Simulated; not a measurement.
# Charge state +1 of V_N-Sr_Al in AlN (P6_3mc), part 2 of 2

How does the lattice of AlN (P6_3mc) respond to V_N-Sr_Al at charge +1, and which states lie at the filling edge? The model is a cell of 72 host atoms with 1 site emptied and Sr put on another atom's site.

Plane-wave PAW DFT, r2SCAN; relaxation and single points of a defect supercell at fixed charge in a uniform background.

So far: The structure; Relaxing the atoms, r2SCAN.

## 2. Relaxing the atoms, r2SCAN (continued)

Level of this step: plane-wave PAW DFT, r2SCAN; relaxation of all atoms of a defect supercell at fixed charge in a uniform background; PAW set soft_1.

Relaxation path:

| step | energy less that of the first step (eV) | largest force component (eV/Å) |
| --- | --- | --- |
| 1 | 0.0000 | 8.7669 |
| 2 | -5.5234 | 3.3159 |
| 3 | -7.6283 | 1.9085 |
| 4 | -8.3719 | 0.8590 |
| 5 | -8.5390 | 0.2476 |
| 6 | -8.6010 | 0.2419 |
| 7 | -8.5900 | 0.5057 |
| 8 | -8.6209 | 0.0459 |
| 9 | -8.6213 | 0.0343 |
| 10 | -8.6215 | 0.0102 |

Relaxation step 7 was tried and not accepted.

The atoms that moved most (Å, from the sites as typed, ahead of the random displacement, the mean shift of all atoms taken out):

| atom | dx | dy | dz | length |
| --- | --- | --- | --- | --- |
| Al33 | 0.004 | 0.002 | -0.706 | 0.706 |
| Sr57 | -0.357 | -0.189 | -0.187 | 0.445 |
| N63 | -0.025 | -0.015 | 0.317 | 0.318 |
| N66 | 0.001 | 0.217 | -0.094 | 0.237 |
| Al26 | -0.065 | -0.197 | 0.106 | 0.233 |
| Al34 | -0.201 | 0.034 | 0.103 | 0.228 |
| N38 | -0.024 | -0.011 | 0.221 | 0.222 |
| N58 | 0.169 | -0.099 | -0.090 | 0.216 |

The largest force component ends at 0.0102 eV/Å, within the tolerance of 0.02 eV/Å. The energy fell by 8.62 eV, counted from the randomly displaced start.

The atoms nearest to the centre after the run:

| atom | distance (Å) |
| --- | --- |
| Sr57 | 0.503 |
| N58 | 2.583 |
| N66 | 2.608 |
| Al34 | 2.611 |
| Al26 | 2.611 |
| N63 | 2.658 |
| N59 | 2.933 |
| Al33 | 3.033 |
| Al36 | 3.079 |

## 3. Single point

Defect states can disperse in a cell of this size, so the energy is taken again at a 2×2×2 shifted mesh, on the relaxed structure. This run also reports how far each state near the gap is spread, and the spin density at the nuclei.

The sampling is now a 2×2×2 shifted mesh.

The input, qp1_M1.point/input.yaml:

```yaml
crystal:
  checkpoint: "../qp1_M1.relax.run"
  host: checkpoint
total_charge: 1
basis:
  ecutwfc: 500
  xc_grid: 2
hamiltonian:
  xc: r2scan
  pseudopotentials: { kind: paw, paw: { folder: soft_1 } }
kpoints:
  mp_grid: { grid: [2, 2, 2], shift: [0.5, 0.5, 0.5] }
magnetization:
  spin_polarized: true
  initial_magnetization: 1
  spin_locking: { lock_magnetization: hard }
scf:
  occupations: { method: fermi_dirac, width: 0.01 }
  max_iter: 60
output:
  forces: true
  eigenvalues: true
  charged_corrections:
    epsilon: [4.49, 4.49, 4.72]
    static_epsilon: [8.15, 8.15, 9.65]
    defect_position: [0.666667, 0.5, 0.47]
  eigenstates: { localisation: true }
  populations: true
  efg: {}
  band_densities: [{ bands: [v1, v1] }, { bands: [c1, c1] }]
  write_density: true
  write_potential: true
  volumetric_format: npy
  elf: true
checkpoint:
  read: "../qp1_M1.relax.run"
  write: "../qp1_M1.point.run"
  compress: false
  write_wavefunctions: false
  write_every: 100000
```

Run with:

```sh
> dft run input.yaml --threads 4 --pin off --max-ram 15073MiB --backend cpu --events-out ev --progress --plain --runs-dir out
```

Numbers of over 12 decimals in the logs are rounded to 6 here.

Log:

```text
[...]
crystal.checkpoint: the structure is that of <dir>, a `relax` run, at its step 10: its result, under r2scan at a charge of 1 e; 71 atoms read, 0 with a starting moment; crystal.structure_sha256 for this input is
Sr: output.efg is read without spin–orbit coupling, which moves field gradients at and beside such atoms by some per cent and up to a factor of two; PAW files take it under magnetization.noncollinear and magnetization.spin_orbit
[...]
Crystal: 71 atoms, lattice volume = 748.907 Å³
Basis set: ecut = 500 eV, 18913 PW (Γ), exchange–correlation on 144×144×150 points (8 copies of the dense FFT grid, shifted against one another)
Bands: 216, of which v1, the nominal top of the filled ones, is band 145 counted from 1 (144 counted from 0)
Symmetry: 1 space group operations
[...]
k-points: 4 of 8 (time reversal used)
[...]
Stability of the state it starts from, as read at its close in the collinear treatment: not read, because the mixer in use, unlike msr1, does not test its closes by its own steps (another_mixer); its run was given moments
Starting moments: Σ|m| = 1 μB on 71 of 71 sites; this step starts from the density that it was given
[...]
SCF iter  11: F=-36056.452418 eV  HF=-36056.452418 eV  |F-HF|=0.00e0  |Δ(HF+E_count)|=   4.15e-9  Δρ=2.62e-7 (↑2.62e-7 ↓2.58e-7)  dr2=1.42e-9  dr2_τ=1.30e-11  dr2_m=3.34e-11  M=1.000 μB ∫|m|=1.083 μB  ethr=1.45e-12  ⟨swp⟩=6.8  Hψ=7744  notcnv=0
SCF 1 converged in 11 iterations: F = -36056.452418 eV  dr2 = 1.42e-9
[...]
this state was not tested for a lower state beside it, because the mixer in use, unlike msr1, does not test its closes by its own steps (another_mixer; see scf.mixing.algorithm and scf.lower_state_search)
SCF converged after 11 iterations
Magnetization: 1.0000 μB (145.0000 up, 144.0000 down)
Absolute magnetization: 1.0867 μB (∫|ρ↑−ρ↓|, with the PAW one-centre terms)
[...]
Per-site moments (μB) at R_I (Å): [(-0.000163071, 0.774748), (-0.000190853, 0.773442), (0.036597, 0.743248), [... 68 left out ...]
Free energy (F): -36056.452418 eV
[...]
Internal energy: -36056.452418 eV  (E = F + TS)
E sigma→0 (E₀):  -36056.452418 eV
Fermi energy:    9.379422 (↑ 9.979257, ↓ 8.849064) eV
[...]
--- Forces (eV/Å), atoms counted from 1 ---
  atom   1  Al     0.01796233    -0.02435630    -0.01531872
  atom   2  Al    -0.02699789     0.00513667    -0.02106290
  [... 23 atoms left out ...]
  atom  26  Al     0.00409462     0.01755346    -0.00624075
  atom  27  N      0.00120656    -0.00617825     0.02745781
  [... 5 atoms left out ...]
  atom  33  Al     0.04202244    -0.02250308    -0.02161919
  atom  34  Al    -0.05052259     0.04751147    -0.01670605
  [... 1 atom left out ...]
  atom  36  Al     0.05435684    -0.00439780    -0.02014867
  [... 20 atoms left out ...]
  atom  57  Sr     0.05088391    -0.04035578     0.04802614
  atom  58  N      0.08041697    -0.03826403     0.01218920
  atom  59  N     -0.05748087    -0.00203341    -0.02348871
  [... 3 atoms left out ...]
  atom  63  N     -0.05187626     0.02501683     0.07252980
  [... 2 atoms left out ...]
  atom  66  N     -0.01424730    -0.00532598    -0.02026559
  [... 5 atoms left out ...]
  max |Σ_I F_I| component: 8.00e-3 eV/Å
--- PAW observables at the nuclei: V_zz in 10²¹ V/m², potentials from the cell's mean, atoms counted from 1 ---
  [... 50 lines on atoms farther from the defect left out ...]
  atom  26  Al V_zz =    +6.151779   η = 0.3926   by run symmetry: allowed
            electrostatic potential = -1230.561978 V   contact ρ = 10109.868804 e/Å³   contact ρ_s (e/Å³): all electrons +0.845220, valence +0.804778
  atom  27  N  V_zz =    +1.305037   η = 0.6036   by run symmetry: allowed
[...]
atom  33  Al V_zz =    +6.662018   η = 0.0200   by run symmetry: allowed
[...]
atom  34  Al V_zz =    +6.028524   η = 0.4078   by run symmetry: allowed
[...]
atom  36  Al V_zz =    -2.142579   η = 0.6607   by run symmetry: allowed
[...]
atom  57  Sr V_zz =    -3.189417   η = 0.7311   by run symmetry: allowed
[...]
atom  58  N  V_zz =    -2.224029   η = 0.2277   by run symmetry: allowed
[...]
atom  59  N  V_zz =    +0.665321   η = 0.7949   by run symmetry: allowed
[...]
atom  63  N  V_zz =    -1.582427   η = 0.3536   by run symmetry: allowed
[...]
atom  66  N  V_zz =    -2.250739   η = 0.2361   by run symmetry: allowed
[...]
F Makov-Payne    = n/a  (the rows are of the electrons' constant alone; dft place-levels tells what screens the charge)
[...]
--- Band table (eV; the first three rows and the last of 8) ---
[...]
[... further k-points left out ...]
--- Löwdin populations: 71 sites ---
  site symbol       q [e]    m [muB]
     0     Al      1.8379    -0.0022
     1     Al      1.8332    -0.0042
  [... 23 atoms left out ...]
    25     Al      2.0824     0.2751
    26      N      6.0454     0.0123
  [... 5 atoms left out ...]
    32     Al      1.9120     0.0274
    33     Al      2.0891     0.2824
  [... 1 atom left out ...]
    35     Al      1.9025    -0.0033
  [... 20 atoms left out ...]
    56     Sr      8.0978     0.0588
    57      N      6.1863     0.0137
    58      N      6.0617     0.0028
  [... 3 atoms left out ...]
    62      N      6.1544     0.0012
  [... 2 atoms left out ...]
    65      N      6.1861     0.0141
  [... 5 atoms left out ...]
  spilling = 0.009222 (of n_electrons = 289.000000)
--- Band densities, each state counted as filled ---
  window                                       electrons  max residual (eV)  cut levels
  bands: [v1, v1]                    1.000000 + 1.000000             3.9e-4           0
  bands: [c1, c1]                    1.000000 + 1.000000             3.6e-4           0
```

It took 4.1 min on 4 threads of Arm Neoverse V2, shared host; peak memory 4.6 GiB.

In the SCF lines HF is the Harris–Foulkes energy and dr2 the Hartree energy of the density residual, in eV; the loop may stop once dr2 is under the threshold and the program's other checks hold. Hψ counts applications of the Hamiltonian.

Under r2SCAN at a 2×2×2 shifted mesh the largest force component on this structure is 0.08 eV/Å.

States next to the filling edge at the first k-point, on the run's own zero (eigenstates.tsv). The participation number counts the atoms that a state is spread over, of 71; bands count from 0.

| spin | band | energy (eV) | occupation | participation | largest share on | share |
| --- | --- | --- | --- | --- | --- | --- |
| down | 138 | 6.614 | 1.00 | 38.1 | N58 | 0.05 |
| down | 139 | 6.722 | 1.00 | 34.5 | N66 | 0.06 |
| down | 140 | 6.763 | 1.00 | 29.6 | N58 | 0.08 |
| down | 141 | 7.122 | 1.00 | 8.1 | N66 | 0.26 |
| down | 142 | 7.241 | 1.00 | 5.0 | N63 | 0.42 |
| down | 143 | 7.488 | 1.00 | 5.4 | N58 | 0.30 |
| down | 144 | 10.286 | 0.00 | 8.4 | Al34 | 0.22 |
| down | 145 | 12.096 | 0.00 | 14.3 | Sr57 | 0.18 |
| down | 146 | 12.226 | 0.00 | 10.4 | Sr57 | 0.18 |
| down | 147 | 12.872 | 0.00 | 45.3 | Al34 | 0.06 |
| down | 148 | 12.968 | 0.00 | 31.4 | Sr57 | 0.13 |
| up | 139 | 6.701 | 1.00 | 33.6 | N66 | 0.08 |
| up | 140 | 6.753 | 1.00 | 29.4 | N58 | 0.09 |
| up | 141 | 7.033 | 1.00 | 10.0 | N66 | 0.24 |
| up | 142 | 7.231 | 1.00 | 4.5 | N63 | 0.45 |
| up | 143 | 7.427 | 1.00 | 5.7 | N58 | 0.32 |
| up | 144 | 8.550 | 1.00 | 9.4 | Al34 | 0.20 |
| up | 145 | 11.488 | 0.00 | 7.9 | Al26 | 0.21 |
| up | 146 | 11.778 | 0.00 | 11.8 | Sr57 | 0.19 |
| up | 147 | 12.851 | 0.00 | 44.5 | Al34 | 0.06 |
| up | 148 | 12.941 | 0.00 | 33.4 | Sr57 | 0.12 |
| up | 149 | 13.086 | 0.00 | 42.1 | Sr57 | 0.10 |

Under r2SCAN at the first k-point of a 2×2×2 shifted mesh, the highest filled state is spin up, spread over 9 of 71 atoms, and the lowest empty one, 1.74 eV above it, is spin down, spread over 8 of 71 atoms.

Valence electrons by atom (Löwdin), nearest atoms first, with the excess over far atoms of the same element, which can also hold differences between inequivalent host sites (the log counts sites from 0):

| atom | distance from the centre (Å) | electrons | excess |
| --- | --- | --- | --- |
| Sr57 | 0.50 | 8.098 | - |
| N58 | 2.58 | 6.186 | 0.120 |
| N66 | 2.61 | 6.186 | 0.119 |
| Al34 | 2.61 | 2.089 | 0.237 |
| Al26 | 2.61 | 2.082 | 0.230 |
| N63 | 2.66 | 6.154 | 0.088 |
| N59 | 2.93 | 6.062 | -0.005 |
| Al33 | 3.03 | 1.912 | 0.060 |

The largest moments in the atoms' spheres: Sr57 0.05, N3 0.04, N11 0.04, N39 0.03, N32 0.03, Al34 0.02 μB.

Isotropic hyperfine couplings from the contact spin densities (Fermi contact term with core polarisation, no dipolar part), the largest:

| atom | isotope | distance from the centre (Å) | contact spin density (e/Å³) | A (MHz) |
| --- | --- | --- | --- | --- |
| Al34 | 27Al | 2.61 | 0.899 | 155.2 |
| Al26 | 27Al | 2.61 | 0.845 | 146.0 |
| Sr57 | 87Sr | 0.50 | 2.98 | -85.9 |
| Al41 | 27Al | 5.00 | 0.0708 | 12.2 |
| N39 | 14N | 3.27 | 0.196 | 9.4 |
| N32 | 14N | 3.27 | 0.192 | 9.2 |
| Al10 | 27Al | 3.89 | 0.0520 | 9.0 |
| Al18 | 27Al | 3.90 | 0.0517 | 8.9 |
| N3 | 14N | 3.94 | 0.186 | 8.9 |
| N11 | 14N | 3.94 | 0.186 | 8.9 |

Spin density in the ab plane at fractional z = 0.470, through the centre, with atoms of Al and N and Sr within 0.45 Å of it.

Ten even steps from '0' (0.00 e/Å³) to '9' (0.12 e/Å³), each cell a mean:
```
00000000000000000000000000
00000000000000000000000000
00000000000000000000000000
00000000000000000000000000
00000000000000000000000000
00000000000000010000000000
00000000000000100000000000
00000000000000000000000000
00000000000000000000011000
00000000000002210010241000
00000000000135520120331000
00000001000488630130100000
00001123003799620120000000
00011141014899630000000000
00000110025899630000000000
00000000025898520000000000
00000000024786310000000000
00000000013443100000000000
00000000000110000000000000
00000022000000000000000000
00000143100000100000000000
00000000000000000000000000
00001100000000000000000000
00011000000000000000000000
```
Columns run along a (9.3 Å), rows up along b (9.3 Å). Atoms in or near the plane, at fractional coordinates: Al at (0.11, 0.22), N at (0.22, 0.11), Al at (0.11, 0.56), N at (0.22, 0.44), Al at (0.11, 0.89), N at (0.22, 0.78), Al at (0.43, 0.20), N at (0.56, 0.12), Al at (0.42, 0.56), Al at (0.45, 0.89), N at (0.56, 0.77), Al at (0.78, 0.22), N at (0.89, 0.11), Sr at (0.73, 0.53) and more.

Valence density in the ab plane at fractional z = 0.470, through the centre, with atoms of Al and N and Sr within 0.45 Å of it. It is the smooth field of the valence electrons, not physical close to the nuclei.

Values in e/Å³, 13 rows by 16 columns, each cell a mean:
```
0.2 0.2 0.2 0.2 0.2 0.1 0.2 0.2 0.2 0.2 0.1 0.1 0.2 0.2 0.2 0.2
0.5 0.1 0.2 0.6 0.8 0.5 0.2 0.1 0.4 0.7 0.6 0.2 0.1 0.4 1.1 1.2
0.3 0.2 0.9 2.5 2.1 0.6 0.2 0.5 1.9 2.6 1.0 0.2 0.3 1.2 2.5 1.4
0.1 0.3 1.1 1.8 0.8 0.2 0.2 0.8 2.0 1.3 0.3 0.1 0.3 0.8 0.8 0.3
0.1 0.2 0.4 0.3 0.2 0.1 0.2 0.4 0.5 0.2 0.1 0.5 1.0 0.6 0.2 0.1
0.3 0.1 0.1 0.3 0.5 0.4 0.1 0.1 0.2 0.2 0.9 2.2 2.4 1.0 0.2 0.3
0.5 0.2 0.6 1.9 1.8 0.6 0.2 0.2 0.2 0.3 1.7 2.3 1.6 0.6 1.4 1.4
0.3 0.3 1.3 2.6 1.2 0.3 0.1 0.1 0.1 0.3 0.7 0.7 0.4 1.3 2.4 1.1
0.1 0.3 0.7 0.6 0.2 0.1 0.1 0.2 0.2 0.1 0.1 0.1 0.3 0.8 0.7 0.2
0.2 0.1 0.1 0.2 0.2 0.2 0.2 0.1 0.2 0.3 0.2 0.2 0.1 0.2 0.3 0.2
0.4 0.1 0.4 1.2 1.4 0.6 0.1 0.2 0.9 1.6 0.9 0.3 0.1 0.6 1.4 1.1
0.3 0.2 1.2 2.8 1.8 0.4 0.2 0.7 2.5 2.4 0.7 0.2 0.4 1.8 2.8 1.1
0.1 0.3 0.9 1.1 0.4 0.1 0.2 0.6 1.1 0.6 0.1 0.1 0.4 1.2 0.9 0.2
```
Columns run along a (9.3 Å), rows up along b (9.3 Å). Atoms in or near the plane, at fractional coordinates: Al at (0.11, 0.22), N at (0.22, 0.11), Al at (0.11, 0.56), N at (0.22, 0.44), Al at (0.11, 0.89), N at (0.22, 0.78), Al at (0.43, 0.20), N at (0.56, 0.12), Al at (0.42, 0.56), Al at (0.45, 0.89), N at (0.56, 0.77), Al at (0.78, 0.22), N at (0.89, 0.11), Sr at (0.73, 0.53) and more.

Electrostatic potential energy in the ab plane at fractional z = 0.470, through the centre, with atoms of Al and N and Sr within 0.45 Å of it. With pseudopotentials it is smooth inside the atoms' cores, unlike the true potential.

Ten even steps from '0' (-37 eV) to '9' (11 eV), each cell a mean:
```
99766689998666789998666799
97787689986786699976886799
77997799977986799867986888
67876755767767757767766436
76677203776675115876784137
88885016988872027988985479
99996479999974479999998999
99987899999877899998889999
98766689997666899875468999
97787689976766898620027999
77996799867866887200028999
77876756766668985000069878
76676214776789984001587436
98884016988999986557884137
99985479999999988889984479
99987899999998899999987899
98766789999777899998766799
97787689986666899986886799
76996799876866899867986899
66876756767867646767767657
76676204766675005866673127
88884016877872038988961048
99985479999985589999964699
99987899999987899999877899
```
Columns run along a (9.3 Å; values clipped at the 3rd and 97th percentile), rows up along b (9.3 Å). Atoms in or near the plane, at fractional coordinates: Al at (0.11, 0.22), N at (0.22, 0.11), Al at (0.11, 0.56), N at (0.22, 0.44), Al at (0.11, 0.89), N at (0.22, 0.78), Al at (0.43, 0.20), N at (0.56, 0.12), Al at (0.42, 0.56), Al at (0.45, 0.89), N at (0.56, 0.77), Al at (0.78, 0.22), N at (0.89, 0.11), Sr at (0.73, 0.53) and more.

From the caveats of place-levels on the r2SCAN run of this state at a 2×2×2 shifted mesh, each cut to its opening words:

- charge +1 (1 μB): its alignment with the host at atomic sites is doubtful: the mean over the far sites moves by -0.0660 eV from their farther parts to their nearer, more than [...]
- charge +1 (1 μB): the far atoms show a dipole or second moment of the defect's charge, for which the correction takes or leaves out 0.314 eV: further moments aren't read, and [...]
- charge +1 (1 μB): flagged: stability check not made

## 4. What came out

| Quantity | Value |
| --- | --- |
| charge | +1 |
| total moment | 1.00 μB, locked in the input |
| energy gained in the first finished relaxation of this state as set up | 8.62 eV, from the randomly displaced start |
| largest displacement from the ideal sites | 0.71 Å |
| atoms nearest to the centre | Sr 0.50, N 2.58, N 2.61, Al 2.61, Al 2.61, N 2.66 Å |
| correction by place-levels, image charge and alignment (r2SCAN) | 0.37 eV |
| highest filled state at the first k-point | spin up, spread over 9 of 71 atoms |
| lowest empty state at the first k-point | 1.74 eV above it, spin down, spread over 8 of 71 atoms |
| largest contact hyperfine coupling | 155 MHz (27Al, Al34) |

In words: At charge +1 the cell relaxes by 8.62 eV from its start (a figure that depends in part on that start) in its first finished relaxation; after the last one (r2SCAN) atoms stand up to 0.71 Å from the ideal sites; at the first k-point the highest filled state is spread over 9 of 71 atoms and the lowest empty one lies 1.74 eV above it. place-levels (r2SCAN) holds charge +1 at 1 μB, and puts (+2/+1) at 1.50 eV and (+1/0) at 1.84 eV above the valence top, with a gap of 4.88 eV. The energy fell by 8.621 eV from the randomly displaced start; against the sites as typed, Al33 ends farthest off, by 0.71 Å, once the mean shift is taken out. Against a neutral run at the same places, place-levels reads the difference in charge as narrow (0.89 Å where it is widest against the cell, wide from 1.40 Å); the carrier so read can be that of either run. Keep in mind: r2SCAN makes the gap too small and tends to spread out bound carriers.

[Logs are printed without paths, hosts, clocks, repeated set-up lines and the standing remarks that a program may print on its own settings, such as how far it seeks lower states.]

[Hosts, paths, dates, database ids (printed as entryN), source tags and the programs' standing remarks are cut or masked in the printed files.]

[A defect's name tells the site on which it was built; relaxed atoms can leave that site.]

[For some hosts the program warned that the k-mesh of the response run may be too coarse for force constants and the static dielectric constant; such warnings are not shown here.]
